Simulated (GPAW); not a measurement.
# CaCd2P2 (P-3m1): changed settings of a GW run in GPAW

Aim: change inputs of a GW run on CaCd2P2 (P-3m1) and see what moves.

Main program and level: GPAW 26.7.0; LDA and many-body steps on it, plane waves.

### Step 1. Set-up

The structure is trigonal, space group P-3m1 (No. 164). The conventional cell has a = 4.277 Å, b = 4.277 Å, c = 7.031 Å, α = 90.00°, β = 90.00°, γ = 120.00°. Nearest to Ca lie 6 P at 2.99 Å. Cd has 4 P at 2.62 to 2.79 Å nearest. Nearest to P lie 4 Cd at 2.62 to 2.79 Å and 3 Ca at 2.99 Å. Farther neighbours are not listed.

As a file:

```cif
data_structure
_symmetry_space_group_name_H-M 'P-3m1'
_symmetry_Int_Tables_number 164
_cell_length_a 4.2770
_cell_length_b 4.2770
_cell_length_c 7.0310
_cell_angle_alpha 90.000
_cell_angle_beta 90.000
_cell_angle_gamma 120.000
_cell_volume 111.38
loop_
_atom_site_label
_atom_site_type_symbol
_atom_site_symmetry_multiplicity
_atom_site_Wyckoff_symbol
_atom_site_fract_x
_atom_site_fract_y
_atom_site_fract_z
_atom_site_occupancy
Ca1 Ca 1 a 0.00000 0.00000 0.00000 1
Cd1 Cd 2 d 0.33333 0.66667 0.63690 1
P1 P 2 d 0.33333 0.66667 0.24050 1
```

The cell and positions come from the Crystallography Open Database and are kept as given unless a step says otherwise.

### Step 2. Base

This step: GPAW 26.7.0; G0W0 on LDA, plane waves, PAW.

Now the one-shot GW correction: screening in the RPA, then the self-energy of the levels asked for.

run.py

```python
import json
import numpy as np
from gpaw.mpi import world
from gpaw.response.g0w0 import G0W0

gw = G0W0('full.gpw',
    filename='gw',
    kpts=[0],
    bands=(20, 24),
    ecut=39,
    nbands=61,
    integrate_gamma='WS',
    ppa=True)
gw.calculate()
res = {mode: {k: v for k, v in r.items() if k != 'sigma_eskwn'}
       for mode, r in gw.all_results.items()}

if world.rank == 0:
    with open('result.json', 'w') as f:
        json.dump(res, f, default=lambda x: x.tolist())
```

The run is started by

```bash
$ mpirun -n 4 gpaw python run.py
```

Numbers of over 12 decimals in the logs are rounded to 6 here.

The program printed:

```text
Using integrator: PointIntegrator
FrequencyGridDescriptor(from 0.000+0.000j to 0.000+27.211j eV, 2 points)
Nonperiodic BCs:  [False False False]
Using integrator: PointIntegrator
FrequencyGridDescriptor(from 0.000+0.000j to 0.000+27.211j eV, 2 points)
Nonperiodic BCs:  [False False False]
  ___  _ _ _
 |   || | | |
 | | || | | |
 |__ ||_____|
 |___|

BZ k-points: Symmetries present (total): 12

  [... matrices ...]
18 k-points: 3 x 3 x 2 Monkhorst-Pack grid + [0.000000,0.000000,1/4]
6 k-points in the irreducible part of the Brillouin zone
       k-points in crystal coordinates                weights
   0:     0.00000000    0.00000000    0.00000000          1/18
   1:     0.00000000    0.00000000    0.50000000          1/18
   2:     0.33333333    0.00000000    0.00000000          6/18
   3:     0.33333333    0.00000000    0.50000000          6/18
   4:     0.33333333    0.33333333    0.00000000          2/18
   5:     0.33333333    0.33333333    0.50000000          2/18

Distributing spins, k-points and bands (1 x 1 x 4) over 4 processes
Number of blocks: 1

Quasi particle states:
k-points (IBZ indices): [0]
Band range: (20, 24)
  [... matrices ...]
Computational parameters:
Plane wave cut-off: 39 eV
Number of bands: 61
Coulomb cutoff: None
Broadening: 0.1 eV

fxc modes: GW
Kernel: RPA
Using Godby-Needs plasmon-pole approximation:
  Fitting energy: i*E0, E0 = 1.000 Hartree
Summing all q:

Calculating screened Coulomb potential
No Coulomb truncation
FrequencyGridDescriptor(from 0.000+0.000j to 0.000+27.211j eV, 2 points)
Removing empty qpoint cache files...

Calculating chi0 body with:
    Ground state adapter containing:
    Number of spins: 1
    Number of kpoints: 18
    Number of irreducible kpoints: 6
    Number of completely occupied states: 22
    Number of partially occupied states: 22
    Occupied states memory: 5.181427 M / cpu

    Linear response parametrization:
    q_c: [0.0, 0.0, 0.0]
    Number of frequency points: 2
    Planewave cutoff: 39.0
    Number of bands: 61
    Number of planewaves: 67
    Broadening (eta): 1e-06
    comm.size: 4
    kncomm.size: 4
    blockcomm.size: 1

    Memory estimate of potentially large arrays:
        chi0_wGG: 0.136993 M / cpu
Integrating chi0 body.

Symmetries of q_c:
    Direct symmetries (Uq -> q): 12
    Indirect symmetries (TUq -> q): 0
In total 12 allowed symmetries.

  [... matrices ...]
6 groups of equivalent kpoints. 66.666667% reduction.

Integral kind: response function
Integrating chi0 head and wings.

Symmetries of q_c:
    Direct symmetries (Uq -> q): 12
    Indirect symmetries (TUq -> q): 0
In total 12 allowed symmetries.

  [... matrices ...]
6 groups of equivalent kpoints. 66.666667% reduction.

Integral kind: response function wings

Calculating chi0 body with:
    Ground state adapter containing:
    Number of spins: 1
    Number of kpoints: 18
    Number of irreducible kpoints: 6
    Number of completely occupied states: 22
    Number of partially occupied states: 22
    Occupied states memory: 5.181427 M / cpu

[... the further q-points ...]

Results:
f:      Occupation numbers
eps:     KS-eigenvalues [eV]
vxc:     KS vxc [eV]
exx:     Exact exchange [eV]
sigma:   Self-energies [eV]
dsigma:  Self-energy derivatives
Z:       Renormalization factors
qp:      QP-energies [eV]

k-point 0 (0): (0.000, 0.000, 0.000)                GW
band       f     eps     vxc     exx   sigma  dsigma       Z      qp
                                                                   GW
  20   1.000   5.822 -15.797 -17.378   2.147  -0.279   0.782   6.265
  21   1.000   5.822 -15.797 -17.378   2.147  -0.279   0.782   6.265
  22   0.000   6.500 -13.266  -8.747  -3.151  -0.257   0.795   7.588
  23   0.000   6.798 -14.603 -10.104  -2.907  -0.257   0.796   8.065
```

Run time: 11 s. Hardware: 4 MPI ranks of Arm Neoverse V1, shared host; peak memory 1.3 GiB; 44 s of CPU time.

Numbers from this step:

```yaml
g0w0_gap_on_the_points_computed: 1.323 eV
least_direct_g0w0_gap_on_the_computed_points: 1.323 eV
z_at_the_valence_top: 0.7819
z_at_the_conduction_bottom: 0.7953
starting_gap_on_the_mesh: 0.6782 eV
k_of_the_valence_top: 0, 0, 0
k_of_the_conduction_bottom: 0, 0, 0
```

The gap on the mesh goes from 0.68 eV to 1.32 eV, a correction of +0.64 eV.

### Step 3. Treatment of q = 0

Changes to run.py since step 2:

```diff
@@ -9,5 +9,5 @@
     bands=(20, 24),
-    ecut=39,
-    nbands=61,
-    integrate_gamma='WS',
+    ecut=52,
+    nbands=94,
+    integrate_gamma='sphere',
     ppa=True)
```

The run is started by

```bash
$ mpirun -n 4 gpaw python run.py
```

The program printed:

```text
Using integrator: PointIntegrator
FrequencyGridDescriptor(from 0.000+0.000j to 0.000+27.211j eV, 2 points)
Nonperiodic BCs:  [False False False]
Using integrator: PointIntegrator
FrequencyGridDescriptor(from 0.000+0.000j to 0.000+27.211j eV, 2 points)
Nonperiodic BCs:  [False False False]
  ___  _ _ _
 |   || | | |
 | | || | | |
 |__ ||_____|
 |___|

BZ k-points: Symmetries present (total): 12

  [... matrices ...]
18 k-points: 3 x 3 x 2 Monkhorst-Pack grid + [0.000000,0.000000,1/4]
6 k-points in the irreducible part of the Brillouin zone
       k-points in crystal coordinates                weights
   0:     0.00000000    0.00000000    0.00000000          1/18
   1:     0.00000000    0.00000000    0.50000000          1/18
   2:     0.33333333    0.00000000    0.00000000          6/18
   3:     0.33333333    0.00000000    0.50000000          6/18
   4:     0.33333333    0.33333333    0.00000000          2/18
   5:     0.33333333    0.33333333    0.50000000          2/18

Distributing spins, k-points and bands (1 x 1 x 4) over 4 processes
Number of blocks: 1

Quasi particle states:
k-points (IBZ indices): [0]
Band range: (20, 24)
  [... matrices ...]
Computational parameters:
Plane wave cut-off: 52 eV
Number of bands: 94
Coulomb cutoff: None
Broadening: 0.1 eV

fxc modes: GW
Kernel: RPA
Using Godby-Needs plasmon-pole approximation:
  Fitting energy: i*E0, E0 = 1.000 Hartree
Summing all q:

Calculating screened Coulomb potential
No Coulomb truncation
FrequencyGridDescriptor(from 0.000+0.000j to 0.000+27.211j eV, 2 points)
Removing empty qpoint cache files...

Calculating chi0 body with:
    Ground state adapter containing:
    Number of spins: 1
    Number of kpoints: 18
    Number of irreducible kpoints: 6
    Number of completely occupied states: 22
    Number of partially occupied states: 22
    Occupied states memory: 5.181427 M / cpu

    Linear response parametrization:
    q_c: [0.0, 0.0, 0.0]
    Number of frequency points: 2
    Planewave cutoff: 52.0
    Number of bands: 94
    Number of planewaves: 99
    Broadening (eta): 1e-06
    comm.size: 4
    kncomm.size: 4
    blockcomm.size: 1

    Memory estimate of potentially large arrays:
        chi0_wGG: 0.299103 M / cpu
Integrating chi0 body.

Symmetries of q_c:
    Direct symmetries (Uq -> q): 12
    Indirect symmetries (TUq -> q): 0
In total 12 allowed symmetries.

  [... matrices ...]
6 groups of equivalent kpoints. 66.666667% reduction.

Integral kind: response function
Integrating chi0 head and wings.

Symmetries of q_c:
    Direct symmetries (Uq -> q): 12
    Indirect symmetries (TUq -> q): 0
In total 12 allowed symmetries.

  [... matrices ...]
6 groups of equivalent kpoints. 66.666667% reduction.

Integral kind: response function wings

Calculating chi0 body with:
    Ground state adapter containing:
    Number of spins: 1
    Number of kpoints: 18
    Number of irreducible kpoints: 6
    Number of completely occupied states: 22
    Number of partially occupied states: 22
    Occupied states memory: 5.181427 M / cpu

[... the further q-points ...]

Results:
f:      Occupation numbers
eps:     KS-eigenvalues [eV]
vxc:     KS vxc [eV]
exx:     Exact exchange [eV]
sigma:   Self-energies [eV]
dsigma:  Self-energy derivatives
Z:       Renormalization factors
qp:      QP-energies [eV]

k-point 0 (0): (0.000, 0.000, 0.000)                GW
band       f     eps     vxc     exx   sigma  dsigma       Z      qp
                                                                   GW
  20   1.000   5.822 -15.797 -17.378   1.809  -0.277   0.783   6.001
  21   1.000   5.822 -15.797 -17.378   1.809  -0.277   0.783   6.001
  22   0.000   6.500 -13.266  -8.747  -3.440  -0.256   0.796   7.360
  23   0.000   6.798 -14.603 -10.104  -3.243  -0.256   0.796   7.798
```

Elapsed: 15 s, on 4 MPI ranks; peak memory 1.3 GiB; 61 s of CPU time.

This step gave:

- G0W0 gap on the points computed: 1.359 eV
- least direct G0W0 gap on the computed points: 1.359 eV
- Z at the valence top: 0.7830
- Z at the conduction bottom: 0.7965
- starting gap on the mesh: 0.6782 eV
- k of the valence top: 0, 0, 0
- k of the conduction bottom: 0, 0, 0

Against G0W0 in GPAW (3×3×2 mesh, 61 bands, screening to 39 eV, Godby-Needs plasmon pole), the gap moves by +0.036 eV.

### Step 4. Point outside the list

Changes to run.py since step 3:

```diff
@@ -7,3 +7,3 @@
     filename='gw',
-    kpts=[0],
+    kpts=[11],
     bands=(20, 24),
@@ -11,3 +11,3 @@
     nbands=94,
-    integrate_gamma='sphere',
+    integrate_gamma='WS',
     ppa=True)
```

The run is started by

```bash
$ mpirun -n 4 gpaw python run.py
```

The program printed:

```text
Using integrator: PointIntegrator
FrequencyGridDescriptor(from 0.000+0.000j to 0.000+27.211j eV, 2 points)
Nonperiodic BCs:  [False False False]
Using integrator: PointIntegrator
FrequencyGridDescriptor(from 0.000+0.000j to 0.000+27.211j eV, 2 points)
Nonperiodic BCs:  [False False False]
  ___  _ _ _
 |   || | | |
 | | || | | |
 |__ ||_____|
 |___|

--- the script ended with ---
IndexError: index 11 is out of bounds for axis 0 with size 6
```

It took 12 s on 4 MPI ranks; peak memory 0.57 GiB.

The run stopped with an error after 12 s.

The program's words: IndexError: index 11 is out of bounds for axis 0 with size 6

The fault put into this input: point outside the list.

### Step 5. The runs together

Times are wall times on 4 MPI ranks of Arm Neoverse V1, shared host, good to a factor of about two.

| run | mesh | bands | screening cutoff (eV) | DFT gap (eV) | gap on the mesh (eV) | direct (eV) | time |
| --- | --- | --- | --- | --- | --- | --- | --- |
| base | 3×3×2 | 61 | 39 | 0.678 | 1.323 | 1.323 | 11 s |
| treatment of q = 0 | 3×3×2 | 94 | 52 | 0.678 | 1.359 | 1.359 | 15 s |

### Step 6. Outcome

```yaml
base: 1.323 eV
treatment_of_q_0: 1.359 eV
known_limits: not at the basis limit; no spin-orbit coupling; coarse k mesh
```

In words: Treatment of q = 0: +0.036 eV against base (keys changed: ecut_chi, nbands and integrate_gamma; the shift is their joint effect). Bands and cutoff are finite, so the gap is not at the basis limit. The miss can reach some tenths of an eV and take either sign; the mesh is an error of its own. These stock PAW sets were not made for GW. In the G0W0 runs levels were corrected at 1 k point alone, so a gap called «on the mesh» is the least over those, and an edge elsewhere would be missed. The 3×3×2 mesh is coarse for this cell, which bears on the long-range parts of exchange and screening. The many-body steps are scalar-relativistic: spin-orbit coupling is not in them.

[Paths, hosts, dates, memory and timing lines, banners, echoed tables and standing remarks are left out of the program output.]

[Logs are printed without paths, hosts, clocks, repeated set-up lines and the standing remarks that a program may print on its own settings, such as how far it seeks lower states.]

[Runs of the session that timed out or met a known fault of the program may be left out.]

[Hosts, paths, dates, database ids (printed as entryN), source tags and the programs' standing remarks are cut or masked in the printed files.]
